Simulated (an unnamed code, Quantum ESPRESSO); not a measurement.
# LiBr (P6_3mc): Raman and infrared activity

Aim: Raman and infrared lines of LiBr (P6_3mc).

Program: Quantum ESPRESSO 8.0 development, patched. Level of theory: DFT LDA, scalar-relativistic, plane waves, PseudoDojo norm-conserving pseudopotentials. Results are calculated unless marked as measured.

### Step 1. The structure

Symmetry: P6_3mc, No. 186, hexagonal system. Conventional cell: a = 4.140 Å, b = 4.140 Å, c = 6.693 Å, α = 90.00°, β = 90.00°, γ = 120.00°. Nearest to Li lie 4 Br at 2.52 to 2.54 Å. Nearest to Br lie 4 Li at 2.52 to 2.54 Å. Farther neighbours and most contacts between anions are not listed.

### Step 2. A probe with smearing

A cheap run with smearing and empty bands tells whether the crystal has a gap, which decides between fixed occupations and smearing later on.

probe.in

```
 &control
    calculation='scf',
    prefix='x',
    outdir='./tmp',
    pseudo_dir='./pseudo',
    tprnfor=.true.,
    tstress=.true.,
    verbosity='high',
 /
 &system
    ibrav=0,
    nat=4,
    ntyp=2,
    ecutwfc=66.0,
    occupations='smearing',
    smearing='gaussian',
    degauss=0.01,
 /
 &electrons
    conv_thr=1.0d-07,
    mixing_beta=0.7,
    electron_maxstep=100,
 /
ATOMIC_SPECIES
 Li      6.9400  Li.upf
 Br     79.9040  Br.upf
CELL_PARAMETERS angstrom
     4.139870980    0.000000000    0.000000000
    -2.069935490    3.585233440    0.000000000
     0.000000000    0.000000000    6.693291490
ATOMIC_POSITIONS crystal
 Li     0.666666670   0.333333330   0.876875240
 Li     0.333333330   0.666666670   0.376875240
 Br     0.666666670   0.333333330   0.498122760
 Br     0.333333330   0.666666670   0.998122760
K_POINTS automatic
 6 6 4 0 0 0
```

Command:

```bash
$ OMP_NUM_THREADS=1 mpirun -n 8 pw.x -nk 8 -in probe.in > probe.out
```

The program printed:

```text
[banners, grids, parts of the stress and lines that vanish by symmetry left out]
Program PWSCF v.8.0dev
     Message from routine setup:
     using ibrav=0 with symmetry is DISCOURAGED, use correct ibrav instead
[...]
kinetic-energy cutoff     =      66.0000  Ry
     charge density cutoff     =     264.0000  Ry
     scf convergence threshold =      1.0E-07
[...]
Exchange-correlation= SLA-PW-NOGX-NOGC
                           (   1   4   0   0   0   0   0)
[...]
12 Sym. Ops. (no inversion) found ( 6 have fractional translation)
[...]
(     0          1          0      )
                  (     0          0          1      )
[...]
(  0.0000000  1.0000000  0.0000000 )
                  (  0.0000000  0.0000000  1.0000000 )
[...]
(     0         -1          0      )       ( -0.0000000 )
[...]
( -0.8660254 -0.5000000  0.0000000 )
                  (  0.0000000  0.0000000  1.0000000 )
[...]
number of k points=    21  Gaussian smearing, width (Ry)=  0.0100
[...]
c_bands:  1 eigenvalues not converged
[...]
End of self-consistent calculation
[...]
the Fermi energy is     3.6162 ev
!    total energy              =     -92.05172243 Ry
[...]
convergence has been achieved in   6 iterations
[...]
atom    1 type  1   force =     0.00000000    0.00000000   -0.00013036
     atom    2 type  1   force =     0.00000000   -0.00000000   -0.00013036
     atom    3 type  2   force =     0.00000000    0.00000000    0.00013036
     atom    4 type  2   force =     0.00000000    0.00000000    0.00013036
[...]
Total force =     0.000261     Total SCF correction =     0.000006
[...]
total   stress  (Ry/bohr**3)                   (kbar)     P=      -17.41
[...]
XML data file, charge density, pseudopotentials, collected wavefunctions

   JOB DONE.
```

The job ended after 4.5 s (8 MPI ranks of Arm Neoverse V2, shared host).

Read from the output:

* volume per atom: 24.84 Å³
* pressure: -1.741 GPa
* gap on the k-mesh: 4.633 eV

A gap of 4.6 eV opens on this mesh, so the crystal is taken as an insulator; the start stands at -1.7 GPa.

### Step 3. Relaxing the cell and atoms

Frequencies change by per cents with a per cent of volume, so the structure is first brought to rest at this level of theory.

relax.in, as its differences from probe.in of step 2:

```diff
@@ -1,3 +1,3 @@
  &control
-    calculation='scf',
+    calculation='vc-relax',
     prefix='x',
@@ -7,3 +7,5 @@
     tstress=.true.,
-    verbosity='high',
+    forc_conv_thr=2.0d-05,
+    etot_conv_thr=1.0d-07,
+    nstep=40,
  /
@@ -14,10 +16,14 @@
     ecutwfc=66.0,
-    occupations='smearing',
-    smearing='gaussian',
-    degauss=0.01,
+    occupations='fixed',
+    nbnd=12,
  /
  &electrons
-    conv_thr=1.0d-07,
+    conv_thr=1.0d-11,
     mixing_beta=0.7,
     electron_maxstep=100,
+ /
+ &ions
+ /
+ &cell
+    press_conv_thr=0.2,
  /
```

Command:

```bash
$ OMP_NUM_THREADS=1 mpirun -n 8 pw.x -nk 8 -in relax.in > relax.out
```

The program printed:

```text
[banners, grids, parts of the stress and lines that vanish by symmetry left out]
[banner, memory and clock lines left out]
Program PWSCF v.8.0dev

[...]
kinetic-energy cutoff     =      66.0000  Ry
     charge density cutoff     =     264.0000  Ry
     scf convergence threshold =      1.0E-11
[...]
energy convergence thresh.=      1.0E-07
     force convergence thresh. =      2.0E-05
     press convergence thresh. =      2.0E-01
     Exchange-correlation= SLA-PW-NOGX-NOGC
                           (   1   4   0   0   0   0   0)
[...]
12 Sym. Ops. (no inversion) found ( 6 have fractional translation)
[...]
number of k points=    21
[...]
End of self-consistent calculation
[...]
highest occupied, lowest unoccupied level (ev):    -0.0036    4.6303
!    total energy              =     -92.05172248 Ry
[...]
convergence has been achieved in   9 iterations
[...]
atom    1 type  1   force =     0.00000000    0.00000000   -0.00013167
     atom    2 type  1   force =     0.00000000    0.00000000   -0.00013167
     atom    3 type  2   force =     0.00000000    0.00000000    0.00013167
     atom    4 type  2   force =     0.00000000   -0.00000000    0.00013167
     Total force =     0.000263     Total SCF correction =     0.000000
[...]
total   stress  (Ry/bohr**3)                   (kbar)     P=      -17.22
[...]
number of bfgs steps    =   0
[...]
CELL_PARAMETERS (angstrom)
[...]
ATOMIC_POSITIONS (crystal)
Li               0.6666666700        0.3333333300        0.8768648302
Li               0.3333333300        0.6666666700        0.3768648302
Br               0.6666666700        0.3333333300        0.4981331698
Br               0.3333333300        0.6666666700        0.9981331698
[...]
New effective cutoffs (rho, wfc):  265.50   66.39
[...]
End of self-consistent calculation
[...]
highest occupied, lowest unoccupied level (ev):     0.0579    4.7141
!    total energy              =     -92.05237795 Ry
[...]
convergence has been achieved in   6 iterations
[...]
atom    1 type  1   force =    -0.00000000   -0.00000000   -0.00010723
     atom    2 type  1   force =     0.00000000    0.00000000   -0.00010723
     atom    3 type  2   force =     0.00000000    0.00000000    0.00010723
     atom    4 type  2   force =    -0.00000000   -0.00000000    0.00010723
     Total force =     0.000214     Total SCF correction =     0.000000
[...]
total   stress  (Ry/bohr**3)                   (kbar)     P=      -15.58
[...]
number of bfgs steps    =   1
[...]
WARNING: bfgs curvature condition failed, Theta= 0.889
[...]
CELL_PARAMETERS (angstrom)
[...]
ATOMIC_POSITIONS (crystal)
[...]
New effective cutoffs (rho, wfc):  267.97   67.00
[...]
End of self-consistent calculation
[...]
highest occupied, lowest unoccupied level (ev):     0.1516    4.8416
!    total energy              =     -92.05322675 Ry
[...]
convergence has been achieved in   7 iterations
[...]
atom    1 type  1   force =     0.00000000    0.00000000   -0.00006453
     atom    2 type  1   force =     0.00000000    0.00000000   -0.00006453
     atom    3 type  2   force =    -0.00000000    0.00000000    0.00006453
     atom    4 type  2   force =    -0.00000000   -0.00000000    0.00006453
     Total force =     0.000129     Total SCF correction =     0.000000
[...]
Total force =     0.000199     Total SCF correction =     0.000000
[...]
total   stress  (Ry/bohr**3)                   (kbar)     P=       -0.14
[...]
number of bfgs steps    =  12
[...]
highest occupied, lowest unoccupied level (ev):     0.6047    5.4262
!    total energy              =     -92.05494840 Ry
[...]
convergence has been achieved in   5 iterations
[...]
Total force =     0.000178     Total SCF correction =     0.000000
[...]
total   stress  (Ry/bohr**3)                   (kbar)     P=       -0.05
[...]
number of bfgs steps    =  13
[...]
highest occupied, lowest unoccupied level (ev):     0.6068    5.4296
!    total energy              =     -92.05494852 Ry
[...]
convergence has been achieved in   5 iterations
[...]
Total force =     0.000111     Total SCF correction =     0.000000
[...]
total   stress  (Ry/bohr**3)                   (kbar)     P=        0.03
[...]
number of bfgs steps    =  14
[...]
New effective cutoffs (rho, wfc):  281.30   70.33
[...]
highest occupied, lowest unoccupied level (ev):     0.6068    5.4300
!    total energy              =     -92.05494856 Ry
[...]
convergence has been achieved in   5 iterations
[...]
Total force =     0.000069     Total SCF correction =     0.000000
[...]
total   stress  (Ry/bohr**3)                   (kbar)     P=        0.04
[...]
number of bfgs steps    =  15
[...]
CELL_PARAMETERS (angstrom)
[...]
ATOMIC_POSITIONS (crystal)
[...]
New effective cutoffs (rho, wfc):  281.31   70.33
[...]
End of self-consistent calculation
[...]
highest occupied, lowest unoccupied level (ev):     0.6062    5.4295
!    total energy              =     -92.05494859 Ry
[...]
convergence has been achieved in   5 iterations
[...]
atom    1 type  1   force =    -0.00000000   -0.00000000   -0.00000655
     atom    2 type  1   force =    -0.00000000   -0.00000000   -0.00000655
     atom    3 type  2   force =     0.00000000   -0.00000000    0.00000655
     atom    4 type  2   force =     0.00000000   -0.00000000    0.00000655
     Total force =     0.000013     Total SCF correction =     0.000000
[...]
total   stress  (Ry/bohr**3)                   (kbar)     P=        0.03
[...]
bfgs converged in  17 scf cycles and  16 bfgs steps
[...]
End of BFGS Geometry Optimization
     Final enthalpy           =     -92.0549485909 Ry
     File ./tmp/x.bfgs deleted, as requested
[...]
CELL_PARAMETERS (angstrom)
[...]
ATOMIC_POSITIONS (crystal)
[...]
Br               0.6666666700        0.3333333300        0.4972773411
Br               0.3333333300        0.6666666700        0.9972773411
[...]
Final scf calculation at the relaxed structure.
[...]
kinetic-energy cutoff     =      66.0000  Ry
     charge density cutoff     =     264.0000  Ry
     scf convergence threshold =      1.0E-13
[...]
press convergence thresh. =      2.0E-01
     Exchange-correlation= SLA-PW-NOGX-NOGC
                           (   1   4   0   0   0   0   0)
[...]
12 Sym. Ops. (no inversion) found ( 6 have fractional translation)
[...]
number of k points=    21
[...]
End of self-consistent calculation
[...]
highest occupied, lowest unoccupied level (ev):     0.6062    5.4296
!    total energy              =     -92.05466872 Ry
[...]
convergence has been achieved in  11 iterations
[...]
atom    1 type  1   force =    -0.00000000   -0.00000000   -0.00000634
     atom    2 type  1   force =    -0.00000000   -0.00000000   -0.00000634
     atom    3 type  2   force =     0.00000000    0.00000000    0.00000634
     atom    4 type  2   force =     0.00000000    0.00000000    0.00000634
     Total force =     0.000013     Total SCF correction =     0.000000
[...]
total   stress  (Ry/bohr**3)                   (kbar)     P=       -0.81
[...]
XML data file, charge density, pseudopotentials, collected wavefunctions
```

It took 49 s on 8 MPI ranks; 6.5 min of CPU time.

Step by step:

| step | energy less that of the first step (eV) | largest force (eV/Å) | pressure (GPa) | volume (Å³) |
| --- | --- | --- | --- | --- |
| 1 | 0.0000 | 0.0034 | -1.72 | 99.34 |
| 2 | -0.0089 | 0.0028 | -1.56 | 98.47 |
| 3 | -0.0205 | 0.0017 | -1.30 | 97.18 |
| 4 | -0.0336 | 0.0003 | -0.89 | 95.28 |
| 5 | -0.0433 | 0.0041 | -0.20 | 92.47 |
| 6 | -0.0438 | 0.0053 | 0.01 | 91.67 |
| 7 | -0.0438 | 0.0050 | 0.00 | 91.72 |
| 8 | -0.0438 | 0.0046 | -0.01 | 91.75 |
| 9 | -0.0438 | 0.0037 | -0.02 | 91.79 |
| 10 | -0.0438 | 0.0023 | -0.03 | 91.82 |
| 11 | -0.0438 | 0.0008 | -0.03 | 91.83 |
| 12 | -0.0439 | 0.0009 | -0.03 | 91.82 |
| 13 | -0.0439 | 0.0026 | -0.01 | 91.77 |
| 14 | -0.0439 | 0.0023 | -0.01 | 91.74 |
| 15 | -0.0439 | 0.0014 | 0.00 | 91.71 |
| 16 | -0.0439 | 0.0009 | 0.00 | 91.70 |
| 17 | -0.0439 | 0.0002 | 0.00 | 91.71 |
| 18 | -0.0401 | 0.0002 | -0.08 | 91.71 |

| conventional cell, symmetrised | before | after | change |
| --- | --- | --- | --- |
| a (Å) | 4.140 | 4.042 | -2.4 % |
| b (Å) | 4.140 | 4.042 | -2.4 % |
| c (Å) | 6.693 | 6.480 | -3.2 % |
| volume (Å³/atom) | 24.84 | 22.93 | -7.7 % |

The relaxed structure:

```cif
data_structure
_symmetry_space_group_name_H-M 'P 1'
_symmetry_Int_Tables_number 1
_cell_length_a 4.0424
_cell_length_b 4.0424
_cell_length_c 6.4802
_cell_angle_alpha 90.000
_cell_angle_beta 90.000
_cell_angle_gamma 120.000
_cell_volume 91.71
loop_
_atom_site_label
_atom_site_type_symbol
_atom_site_fract_x
_atom_site_fract_y
_atom_site_fract_z
_atom_site_occupancy
Li1 Li 0.66667 0.33333 0.87772 1
Li2 Li 0.33333 0.66667 0.37772 1
Br3 Br 0.66667 0.33333 0.49728 1
Br4 Br 0.33333 0.66667 0.99728 1
```

The last row of the table of steps is pw.x's closing run on a basis chosen anew for the final cell, so its energy can jump.

Numbers from this step:

```
volume per atom   : 22.93 Å³
pressure          : -0.08067 GPa
gap on the k-mesh : 4.823 eV
```

The volume changes by -7.7 % from the cell with which this run began.

### Step 4. Self-consistent run for the response

Perturbation theory inherits every error of the wavefunctions, so the threshold is set near the limit of the arithmetic. With a gap, occupations are fixed, which also allows the response to an electric field.

scf.in

```
 &control
    calculation='scf',
    prefix='x',
    outdir='./tmp',
    pseudo_dir='./pseudo',
    tprnfor=.true.,
    tstress=.true.,
 /
 &system
    ibrav=0,
    nat=4,
    ntyp=2,
    ecutwfc=66.0,
    occupations='fixed',
    nbnd=12,
 /
 &electrons
    conv_thr=1.0d-12,
    mixing_beta=0.7,
    electron_maxstep=100,
 /
ATOMIC_SPECIES
 Li      6.9400  Li.upf
 Br     79.9040  Br.upf
CELL_PARAMETERS angstrom
     4.042437670    0.000000000    0.000000000
    -2.021218835    3.500853715    0.000000000
     0.000000000    0.000000000    6.480186009
ATOMIC_POSITIONS crystal
 Li     0.666666667   0.333333333   0.877720659
 Li     0.333333333   0.666666667   0.377720659
 Br     0.666666667   0.333333333   0.497277341
 Br     0.333333333   0.666666667   0.997277341
K_POINTS automatic
 6 6 4 0 0 0
```

Command:

```bash
$ OMP_NUM_THREADS=1 mpirun -n 8 pw.x -nk 8 -in scf.in > scf.out
```

The program printed:

```text
[banners, grids, parts of the stress and lines that vanish by symmetry left out]
[banner, memory and clock lines left out]
Program PWSCF v.8.0dev

[...]
kinetic-energy cutoff     =      66.0000  Ry
     charge density cutoff     =     264.0000  Ry
     scf convergence threshold =      1.0E-12
[...]
Exchange-correlation= SLA-PW-NOGX-NOGC
                           (   1   4   0   0   0   0   0)
[...]
12 Sym. Ops. (no inversion) found ( 6 have fractional translation)
[...]
number of k points=    21
[...]
End of self-consistent calculation
[...]
highest occupied, lowest unoccupied level (ev):     0.6062    5.4296
!    total energy              =     -92.05466872 Ry
[...]
convergence has been achieved in  10 iterations
[...]
atom    1 type  1   force =     0.00000000    0.00000000   -0.00000636
     atom    2 type  1   force =     0.00000000    0.00000000   -0.00000636
     atom    3 type  2   force =    -0.00000000    0.00000000    0.00000636
     atom    4 type  2   force =     0.00000000   -0.00000000    0.00000636
     Total force =     0.000013     Total SCF correction =     0.000000
[...]
total   stress  (Ry/bohr**3)                   (kbar)     P=       -0.81
[...]
XML data file, charge density, pseudopotentials, collected wavefunctions
```

Elapsed: 3.8 s, on 8 MPI ranks.

The cell stands at -0.081 GPa, close enough for phonons.

(Part 1 of 3 ends here.)

[Host names and launcher messages were left out of these logs when they were recorded.]

[Logs are printed without paths, hosts, clocks, repeated set-up lines and the standing remarks that a program may print on its own settings, such as how far it seeks lower states.]

[Hosts, paths, dates, database ids (printed as entryN), source tags and the programs' standing remarks are cut or masked in the printed files.]
